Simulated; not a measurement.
# SnS: convergence and level of theory in optics

Aim: to see which settings the spectrum of SnS depends on, and what each costs.

Program: an electronic-structure code. Level of theory: DFT, PBE, plane-wave PAW, default files, scalar-relativistic, independent-particle optical response without local fields. Results are calculated unless marked as measured.

## Step 1: The starting structure

The structure is orthorhombic, space group Pnma (No. 62). The conventional cell has a = 11.200 Å, b = 3.987 Å, c = 4.334 Å, α = 90.00°, β = 90.00°, γ = 90.00°. Nearest to Sn lie 3 S at 2.63 to 2.67 Å. S has 3 Sn at 2.63 to 2.67 Å nearest. Farther neighbours and most contacts between anions are not listed.

As a file:

```cif
data_structure
_symmetry_space_group_name_H-M 'Pnma'
_symmetry_Int_Tables_number 62
_cell_length_a 11.2000
_cell_length_b 3.9870
_cell_length_c 4.3340
_cell_angle_alpha 90.000
_cell_angle_beta 90.000
_cell_angle_gamma 90.000
_cell_volume 193.53
loop_
_atom_site_label
_atom_site_type_symbol
_atom_site_symmetry_multiplicity
_atom_site_Wyckoff_symbol
_atom_site_fract_x
_atom_site_fract_y
_atom_site_fract_z
_atom_site_occupancy
Sn1 Sn 4 c 0.88060 0.75000 0.88020 1
S1 S 4 c 0.14920 0.75000 0.52070 1
```

## Step 2: Spectrum

With the density converged, the vertical transitions are summed over the zone.

The input, input.yaml:

```yaml
crystal:
  lattice:
    - [11.2, 0.0, 0.0]
    - [0.0, 3.987, 0.0]
    - [0.0, 0.0, 4.334]
  atoms:
    - { symbol: Sn, position: [0.8806, 0.75, 0.8802] }
    - { symbol: Sn, position: [0.6194, 0.25, 0.3802] }
    - { symbol: Sn, position: [0.3806, 0.75, 0.6198] }
    - { symbol: Sn, position: [0.1194, 0.25, 0.1198] }
    - { symbol: S, position: [0.1492, 0.75, 0.5207] }
    - { symbol: S, position: [0.3508, 0.25, 0.0207] }
    - { symbol: S, position: [0.6492, 0.75, 0.9793] }
    - { symbol: S, position: [0.8508, 0.25, 0.4793] }
kpoints:
  mp_grid: { grid: [2, 6, 5] }
scf:
  occupations: { method: fixed }
hamiltonian:
  xc: pbe
  pseudopotentials: { kind: paw }
output:
  optics:
    e_range: [0, 20]
    de: 0.05
    sigma: 0.1
    nscf_kmesh: { grid: [4, 6, 6] }
    bands: { spectra_wanted_up_to: 20 }
```

Command:

```bash
> dft run input.yaml --threads 8 --pin off --max-ram 16384MiB --backend cpu --events-out ev --progress --plain --runs-dir out
```

Numbers of over 12 decimals in the logs are rounded to 6 here.

Output:

```text
[...]
Crystal: 8 atoms, lattice volume = 193.532 Å³
Basis set: ecut = 420 eV, 3783 PW (Γ)
Bands: 48, of which v1, the nominal top of the filled ones, is band 40 counted from 1 (39 counted from 0)
[...]
Space group: Pnma (ITA 62), of the structure as read, at distance tolerance 5.8e-5 Å
k-points: 24 of 60
[...]
preconditioner: auto → Resta (q_TF=auto, 2.355 Å⁻¹)  ε∞=3.2  [insulator: Δε(μ)=0.833 eV  Ē_g=16.259 eV  n_scr=48 (ndim 8)  ℏωp=23.9 eV  f_vac=0.000  ε∞_Penn≈3.2]
[...]
SCF 1 converged in 9 iterations: F = -27708.659714 eV  dr2 = 2.13e-12
[...]
SCF converged after 9 iterations
Free energy (F): -27708.659714 eV
[...]
Fermi energy:    8.232966 eV
[...]
(head of the table of spectra)
# eps_inf(xx yy zz) = 15.517394 17.465973 15.411972
# eps_inf_bands = all
# eps_inf_summed_bands(xx yy zz) = 15.450449 17.399038 15.344651
# eps_inf_completed(xx yy zz) = 15.517394 17.465973 15.411972
# k_sum = mesh_cells
# eps2_relative_error = 0.0009
# eps_inf_relative_error = 0.0037
# f_sum_n_eff(xx yy zz) = 55.197613 55.230545 55.053687 of n_electrons = 80.000000
# f_sum_n_eff_momentum_only(xx yy zz) = 47.426703 47.554918 47.488790
# n_bands = 133
# n_bands_set_by = photon_energy
# valid_up_to_ev = 27.810995
# evaluated_top_ev = 51.150000
# all_electron_strengths = true
# band_completion = completed
# lanczos_steps = 7
# wanted_up_to_ev = 20.000000
# change_inside_cells = 0.0010 (estimated)
```

It took 1.9 min on 8 threads of Arm Neoverse V1, shared host; peak memory 3.6 GiB.

Numbers from this step:

| Quantity | Value |
| --- | --- |
| electronic dielectric constant ε∞, mean over x, y and z (by symmetry where fewer were run) | 16.13 |
| absorption onset, first axis (α over 10⁴ cm⁻¹, or the direct gap if that lies higher) | 1.277 eV |
| main peak of Im epsilon, first axis | 2.109 eV |
| centre of weight of the strongest loss peak in the window | 16.62 eV |
| photocurrent from vertical transitions in a film 500 nm thick on a perfect mirror (two passes), AM1.5G, no front reflection, all carriers collected | 46.74 mA/cm² |
| least direct gap on the mesh | 0.9799 eV |
| bands summed | 133 |
| spectra valid up to | 27.81 eV |
| program's estimate of the k-sum error in Im epsilon | 0.09 % |
| electrons in the f-sum | 55.20 |

The Im ε has structure finer than the step of the table below, so its rows give means over 0.5 eV, whole bins alone (the curve runs from 0 to 20 eV). Peaks (eV: height): E ∥ x 2.10: 23.0, 3.70: 21.9; E ∥ y 2.45: 34.5; E ∥ z 3.65: 21.7.

Table of Im ε by photon energy; means over each step:

```tsv
photon energy (eV)	E ∥ x	E ∥ y	E ∥ z
0.5	0	7.9e-4	0
1.0	0.0983	1.67	0.259
1.5	3.87	5.60	6.13
2.0	20.3	18.2	12.2
2.5	16.3	28.7	17.1
3.0	13.0	16.9	18.3
3.5	17.4	14.7	20.7
4.0	18.2	15.6	18.3
4.5	13.5	13.0	12.1
5.0	10.0	10.6	8.46
5.5	9.22	8.36	7.63
6.0	6.86	7.14	6.08
6.5	4.41	5.28	4.66
7.0	4.22	3.61	3.63
7.5	3.56	3.15	2.90
8.0	3.29	2.88	2.91
8.5	2.98	2.66	3.06
9.0	2.79	2.56	2.76
9.5	2.62	2.11	2.42
10.0	2.16	1.86	2.46
10.5	1.54	1.49	2.13
11.0	1.36	1.21	1.66
11.5	1.15	1.03	1.15
12.0	0.838	0.887	0.950
12.5	0.699	0.831	0.838
13.0	0.594	0.686	0.738
13.5	0.610	0.608	0.641
14.0	0.532	0.533	0.566
14.5	0.463	0.462	0.474
15.0	0.409	0.400	0.402
15.5	0.343	0.362	0.367
16.0	0.334	0.310	0.327
16.5	0.302	0.271	0.313
17.0	0.257	0.253	0.272
17.5	0.229	0.228	0.230
18.0	0.212	0.199	0.189
18.5	0.180	0.180	0.163
19.0	0.157	0.149	0.150
19.5	0.123	0.124	0.122
```

## Step 3: Functional LDA

Another local or semilocal functional on the same cell shows how much of the result is the choice of functional.

This step: DFT, LDA, plane-wave PAW, default files, scalar-relativistic, independent-particle optical response without local fields.

Edit input.yaml of step 2 so:

```diff
@@ -19,3 +19,3 @@
 hamiltonian:
-  xc: pbe
+  xc: lda
   pseudopotentials: { kind: paw }
```

Output:

```text
[...]
Crystal: 8 atoms, lattice volume = 193.532 Å³
Basis set: ecut = 420 eV, 3783 PW (Γ)
Bands: 48, of which v1, the nominal top of the filled ones, is band 40 counted from 1 (39 counted from 0)
[...]
k-points: 24 of 60
[...]
SCF 1 converged in 10 iterations: F = -27000.001867 eV  dr2 = 5.39e-13
[...]
SCF converged after 10 iterations
Free energy (F): -27000.001867 eV
[...]
Fermi energy:    7.861912 eV
[...]
(head of the table of spectra)
# eps_inf(xx yy zz) = 16.442520 18.541094 16.438464
# eps_inf_bands = all
# eps_inf_summed_bands(xx yy zz) = 16.375269 18.473871 16.370831
# eps_inf_completed(xx yy zz) = 16.442520 18.541094 16.438464
# k_sum = mesh_cells
# eps2_relative_error = 0.0009
# eps_inf_relative_error = 0.0037
# f_sum_n_eff(xx yy zz) = 55.291802 55.316101 55.131330 of n_electrons = 80.000000
# f_sum_n_eff_momentum_only(xx yy zz) = 47.606045 47.734825 47.670829
# n_bands = 133
# n_bands_set_by = photon_energy
# valid_up_to_ev = 27.739179
# evaluated_top_ev = 50.950000
# all_electron_strengths = true
# band_completion = completed
# lanczos_steps = 7
# wanted_up_to_ev = 20.000000
# change_inside_cells = 0.0010 (estimated)
```

It took 1.9 min on 8 threads; peak memory 3.6 GiB.

This step gave:

```
electronic dielectric constant ε∞, mean over x, y and z (by symmetry where fewer were run)                                                          : 17.14
absorption onset, first axis (α over 10⁴ cm⁻¹, or the direct gap if that lies higher)                                                               : 1.223 eV
main peak of Im epsilon, first axis                                                                                                                 : 2.034 eV
centre of weight of the strongest loss peak in the window                                                                                           : 16.53 eV
photocurrent from vertical transitions in a film 500 nm thick on a perfect mirror (two passes), AM1.5G, no front reflection, all carriers collected : 49.03 mA/cm²
least direct gap on the mesh                                                                                                                        : 0.9267 eV
spectra valid up to                                                                                                                                 : 27.74 eV
electrons in the f-sum                                                                                                                              : 55.29
```

The Im ε, E ∥ x has structure finer than the step of the table below, so its rows give means over 0.5 eV, whole bins alone (the curve runs from 0 to 20 eV). Peaks (eV: height): base run 2.10: 23.0, 3.70: 21.9; functional LDA 2.05: 24.0, 3.60: 22.5.

The runs together, line E ∥ x. The Im ε, E ∥ x by photon energy; means over each step:

```tsv
photon energy (eV)	base run	functional LDA
0.5	0	6.1e-5
1.0	0.0983	0.186
1.5	3.87	6.40
2.0	20.3	21.8
2.5	16.3	16.1
3.0	13.0	14.2
3.5	17.4	19.7
4.0	18.2	17.6
4.5	13.5	12.9
5.0	10.0	9.95
5.5	9.22	9.29
6.0	6.86	6.42
6.5	4.41	4.10
7.0	4.22	4.16
7.5	3.56	3.43
8.0	3.29	3.19
8.5	2.98	2.90
9.0	2.79	2.80
9.5	2.62	2.57
10.0	2.16	2.07
10.5	1.54	1.47
11.0	1.36	1.32
11.5	1.15	1.10
12.0	0.838	0.797
12.5	0.699	0.674
13.0	0.594	0.589
13.5	0.610	0.600
14.0	0.532	0.516
14.5	0.463	0.456
15.0	0.409	0.384
15.5	0.343	0.333
16.0	0.334	0.324
16.5	0.302	0.294
17.0	0.257	0.247
17.5	0.229	0.224
18.0	0.212	0.204
18.5	0.180	0.175
19.0	0.157	0.152
19.5	0.123	0.121
```

ε∞ goes from 16.1 to 17.1, the least direct gap goes from 0.980 to 0.927 eV, the onset goes from 1.28 to 1.22 eV and the main peak goes from 2.11 to 2.03 eV, at about the same cost.

## Step 4: Functional PBEsol

The geometry of step 2 again, with the functional changed.

This step: DFT, PBEsol, plane-wave PAW, default files, scalar-relativistic, independent-particle optical response without local fields.

Edit input.yaml of step 3 so:

```diff
@@ -19,3 +19,3 @@
 hamiltonian:
-  xc: lda
+  xc: pbesol
   pseudopotentials: { kind: paw }
```

Total energies of two functionals don't compare.

Output:

```text
[...]
Crystal: 8 atoms, lattice volume = 193.532 Å³
Basis set: ecut = 420 eV, 3783 PW (Γ)
Bands: 48, of which v1, the nominal top of the filled ones, is band 40 counted from 1 (39 counted from 0)
[...]
k-points: 24 of 60
[...]
SCF 1 converged in 10 iterations: F = -27342.532601 eV  dr2 = 3.45e-13
[...]
SCF converged after 10 iterations
Free energy (F): -27342.532601 eV
[...]
Fermi energy:    8.089555 eV
[...]
(head of the table of spectra)
# eps_inf(xx yy zz) = 16.352809 18.471039 16.298168
# eps_inf_bands = all
# eps_inf_summed_bands(xx yy zz) = 16.285406 18.403686 16.230424
# eps_inf_completed(xx yy zz) = 16.352809 18.471039 16.298168
# k_sum = mesh_cells
# eps2_relative_error = 0.0009
# eps_inf_relative_error = 0.0037
# f_sum_n_eff(xx yy zz) = 55.131163 55.165146 54.990039 of n_electrons = 80.000000
# f_sum_n_eff_momentum_only(xx yy zz) = 47.431550 47.561839 47.496716
# n_bands = 133
# n_bands_set_by = photon_energy
# valid_up_to_ev = 27.737390
# evaluated_top_ev = 51.000000
# all_electron_strengths = true
# band_completion = completed
# lanczos_steps = 7
# wanted_up_to_ev = 20.000000
# change_inside_cells = 0.0010 (estimated)
```

Elapsed: 1.9 min, on 8 threads; peak memory 3.6 GiB; 14 min of CPU time.

Numbers from this step:

- electronic dielectric constant ε∞, mean over x, y and z (by symmetry where fewer were run): 17.04
- absorption onset, first axis (α over 10⁴ cm⁻¹, or the direct gap if that lies higher): 1.211 eV
- main peak of Im epsilon, first axis: 2.050 eV
- centre of weight of the strongest loss peak in the window: 16.55 eV
- photocurrent from vertical transitions in a film 500 nm thick on a perfect mirror (two passes), AM1.5G, no front reflection, all carriers collected: 49.50 mA/cm²
- least direct gap on the mesh: 0.9211 eV
- electrons in the f-sum: 55.13

The Im ε, E ∥ x has structure finer than the step of the table below, so its rows give means over 1 eV, whole bins alone (the curve runs from 0 to 20 eV). Peaks (eV: height): base run 2.1: 23.0, 3.7: 21.9; functional PBEsol 2.0: 24.0, 3.6: 22.4.

The runs together, line E ∥ x. Table of Im ε, E ∥ x by photon energy; means over each step:

```tsv
photon energy (eV)	base run	functional PBEsol
1	0.419	0.654
2	16.1	17.8
3	14.0	14.6
4	17.7	17.9
5	10.3	10.3
6	7.01	6.81
7	4.02	4.05
8	3.27	3.25
9	2.79	2.76
10	2.11	2.02
11	1.35	1.29
12	0.875	0.838
13	0.615	0.600
14	0.536	0.517
15	0.406	0.391
16	0.330	0.322
17	0.258	0.250
18	0.208	0.202
19	0.155	0.150
```

ε∞ goes from 16.1 to 17.0, the least direct gap goes from 0.980 to 0.921 eV, the onset goes from 1.28 to 1.21 eV and the main peak goes from 2.11 to 2.05 eV, at about the same cost.

## Step 5: Spin-orbit coupling

Does spin-orbit coupling matter here? It needs spinor wave functions, so it costs several times more.

This step: DFT, PBE, plane-wave PAW, default files, with spin-orbit coupling, independent-particle optical response without local fields.

Edit input.yaml of step 4 so:

```diff
@@ -19,4 +19,7 @@
 hamiltonian:
-  xc: pbesol
-  pseudopotentials: { kind: paw }
+  xc: pbe
+  pseudopotentials: { kind: paw_fr }
+magnetization:
+  noncollinear: true
+  spin_orbit: true
 output:
```

Output:

```text
[...]
Crystal: 8 atoms, lattice volume = 193.532 Å³
Basis set: ecut = 420 eV, 3783 PW (Γ)
Bands: 96, of which v1, the nominal top of the filled ones, is band 80 counted from 1 (79 counted from 0)
[...]
k-points: 24 of 60
[...]
SCF 1 converged in 12 iterations: F = -27717.209296 eV  dr2 = 7.91e-13
[...]
SCF converged after 12 iterations
Magnetization: |M| = 0.0000 μB,  M = (+0.0000, +0.0000, +0.0000) μB
[...]
Free energy (F): -27717.209296 eV
[...]
Fermi energy:    8.230774 eV
[...]
(head of the table of spectra)
# eps_inf(xx yy zz) = 15.665020 17.703790 15.567425
# eps_inf_bands = all
# eps_inf_summed_bands(xx yy zz) = 15.598002 17.636801 15.500033
# eps_inf_completed(xx yy zz) = 15.665020 17.703790 15.567425
# k_sum = mesh_cells
# eps2_relative_error = 0.0009
# eps_inf_relative_error = 0.0037
# f_sum_n_eff(xx yy zz) = 55.192591 55.226965 55.049387 of n_electrons = 80.000000
# f_sum_n_eff_momentum_only(xx yy zz) = 47.436694 47.565266 47.499994
# n_bands = 266
# n_bands_set_by = photon_energy
# valid_up_to_ev = 27.826925
# evaluated_top_ev = 51.750000
# all_electron_strengths = true
# band_completion = completed
# lanczos_steps = 7
# wanted_up_to_ev = 20.000000
# change_inside_cells = 0.0010 (estimated)
```

The job ended after 28 min (8 threads; peak memory 8.9 GiB).

This step gave:

| Quantity | Value |
| --- | --- |
| electronic dielectric constant ε∞, mean over x, y and z (by symmetry where fewer were run) | 16.31 |
| absorption onset, first axis (α over 10⁴ cm⁻¹, or the direct gap if that lies higher) | 1.229 eV |
| main peak of Im epsilon, first axis | 2.108 eV |
| centre of weight of the strongest loss peak in the window | 16.62 eV |
| photocurrent from vertical transitions in a film 500 nm thick on a perfect mirror (two passes), AM1.5G, no front reflection, all carriers collected | 47.69 mA/cm² |
| least direct gap on the mesh | 0.9660 eV |
| bands summed | 266 |
| spectra valid up to | 27.83 eV |
| electrons in the f-sum | 55.19 |

The Im ε, E ∥ x has structure finer than the step of the table below, so its rows give means over 0.5 eV, whole bins alone (the curve runs from 0 to 20 eV). Peaks (eV: height): base run 2.10: 23.0, 3.70: 21.9; spin-orbit coupling 2.10: 22.1, 3.70: 21.4.

The runs together, line E ∥ x. The Im ε, E ∥ x by photon energy; means over each step:

```tsv
photon energy (eV)	base run	spin-orbit coupling
0.5	0	4.6e-5
1.0	0.0983	0.179
1.5	3.87	5.12
2.0	20.3	19.8
2.5	16.3	16.0
3.0	13.0	13.2
3.5	17.4	17.6
4.0	18.2	17.9
4.5	13.5	13.3
5.0	10.0	9.93
5.5	9.22	9.13
6.0	6.86	6.81
6.5	4.41	4.41
7.0	4.22	4.21
7.5	3.56	3.60
8.0	3.29	3.31
8.5	2.98	3.00
9.0	2.79	2.79
9.5	2.62	2.62
10.0	2.16	2.16
10.5	1.54	1.54
11.0	1.36	1.37
11.5	1.15	1.15
12.0	0.838	0.844
12.5	0.699	0.704
13.0	0.594	0.597
13.5	0.610	0.612
14.0	0.532	0.535
14.5	0.463	0.466
15.0	0.409	0.410
15.5	0.343	0.346
16.0	0.334	0.335
16.5	0.302	0.304
17.0	0.257	0.258
17.5	0.229	0.230
18.0	0.212	0.212
18.5	0.180	0.181
19.0	0.157	0.158
19.5	0.123	0.124
```

ε∞ goes from 16.1 to 16.3, the least direct gap goes from 0.980 to 0.966 eV, the onset goes from 1.28 to 1.23 eV and the main peak stays at 2.11 eV, at 15 times the base run's time.

[end of part 1 of 2]

[Logs are printed without paths, hosts, clocks, repeated set-up lines and the standing remarks that a program may print on its own settings, such as how far it seeks lower states.]

[Hosts, paths, dates, database ids (printed as entryN), source tags and the programs' standing remarks are cut or masked in the printed files.]
